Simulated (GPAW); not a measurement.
Two runs on RbBr (Fm-3m).

The database entry behind the starting cell differs from later determinations by our own check (about 0.5 % short), so it need not match the best structure at ambient conditions.

The structure is cubic, space group Fm-3m (No. 225). The conventional cell has a = 6.854 Å, b = 6.854 Å, c = 6.854 Å, α = 90.00°, β = 90.00°, γ = 90.00°. Nearest to Rb lie 6 Br at 3.43 Å. Nearest to Br lie 6 Rb at 3.43 Å. Farther neighbours and most contacts between anions are not listed.

```xyz
2
Lattice="0.0000 3.4270 3.4270 3.4270 0.0000 3.4270 3.4270 3.4270 0.0000" Properties=species:S:1:pos:R:3 pbc="T T T"
Rb    0.0000    0.0000    0.0000
Br    3.4270    3.4270    3.4270
```

The cell and positions come from the Crystallography Open Database and are kept as given unless a step says otherwise.

The first (GPAW, one-shot HSE06 on PBE, PAW, 4×4×4 mesh, static) moved the gap on the mesh from 4.37 eV to 5.46 eV.

Question: What gap does the second give (GPAW, one-shot Hartree-Fock on PBE, PAW, 4×4×4 mesh, static)?

11.73 eV, that is +6.27 eV from the first. Without screening, exchange opens the gap far too much.

Measured cost of this study's runs, whether or not they are used above (GPAW, RbBr, 2 atoms, cutoff 450 eV), all on 8 MPI ranks of Arm Neoverse V2, shared host:

| run | level | k-mesh | wall time |
| --- | --- | --- | --- |
| SCF | PBE | 6×6×6 | 3.9 s |
| hybrid levels | HSE06 on PBE | 4×4×4 | 2.7 s |
| hybrid levels | Hartree-Fock on PBE | 4×4×4 | 2.6 s |

Each time is that of one step. Some steps read the files of earlier runs, which need not all be listed here.

[Paths, hosts, dates, memory and timing lines, banners, echoed tables and standing remarks are left out of the program output.]

[Logs are printed without paths, hosts, clocks, repeated set-up lines and the standing remarks that a program may print on its own settings, such as how far it seeks lower states.]

[Runs of the session that timed out or met a known fault of the program may be left out.]

[Hosts, paths, dates, database ids (printed as entryN), source tags and the programs' standing remarks are cut or masked in the printed files.]
